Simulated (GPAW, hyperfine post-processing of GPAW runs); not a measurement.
# LiMnF4: isotropic lines and sites in a paramagnetic 7Li spectrum

Calculated values: DFT, revPBE+U, plane-wave PAW, GPAW setups, collinear spin, scalar-relativistic (GPAW), contact and point-dipole shifts scaled to 330 K with Θ = 0 K (a pure Curie law); spin-only moments, above the ordering temperature.

```xyz
12
Lattice="4.4828 0.0000 0.0000 0.0000 5.4152 0.0000 -0.3466 0.0000 5.1978" Properties=species:S:1:pos:R:3 pbc="T T T"
Mn   -0.2607    0.8626    3.8977
Mn   -0.0859    4.5526    1.3000
F     0.7523    4.8649    4.7103
F     0.9261    0.5502    2.1145
F     0.8469    2.1078    4.7146
F     1.0197    3.3075    2.1194
F     3.1164    2.1076    3.0784
F     3.2893    3.3074    0.4831
F     3.2100    4.8649    3.0833
F     3.3839    0.5503    0.4874
Li    1.9816    3.5063    3.8982
Li    2.1545    1.9089    1.2996
```

7Li MAS at 7.05 T (116.7 MHz), 30 kHz, 330 K; contact and dipolar shift alone, no orbital or quadrupolar part; lines under 1.5 % of the strongest are left out. NMR lines, with heights relative to the strongest:

| position (ppm) | intensity |
| --- | --- |
| -506.8 | 1.6 |
| -249.7 | 12 |
| 7.5 | 26 |
| 264.6 | 100 |
| 521.8 | 45 |
| 778.9 | 4.7 |

Q: Find the isotropic shifts among the lines and assign them to the Li sites.

Sidebands are spaced by 257 ppm (the spinning rate over the resonance of 116.7 MHz). An isotropic line need not be the tallest: it is the area-weighted centre of its own family of sidebands, and the one that stays put when the rate is changed. Isotropic shifts: 265 ppm for atom 11 and the 1 atom equivalent to it (8 Mn through links of 125 to 131° (8)), reduced anisotropy -528 ppm.

The run (GPAW, SCF, revPBE+U, spin-polarised, LiMnF4, 12 atoms, k-mesh 4×4×4, cutoff 500 eV) took 85 s on 4 MPI ranks of Arm Neoverse V2, shared host.

[Logs are printed without paths, hosts, clocks, repeated set-up lines and the standing remarks that a program may print on its own settings, such as how far it seeks lower states.]

[Hosts, paths, dates, database ids (printed as entryN), source tags and the programs' standing remarks are cut or masked in the printed files.]
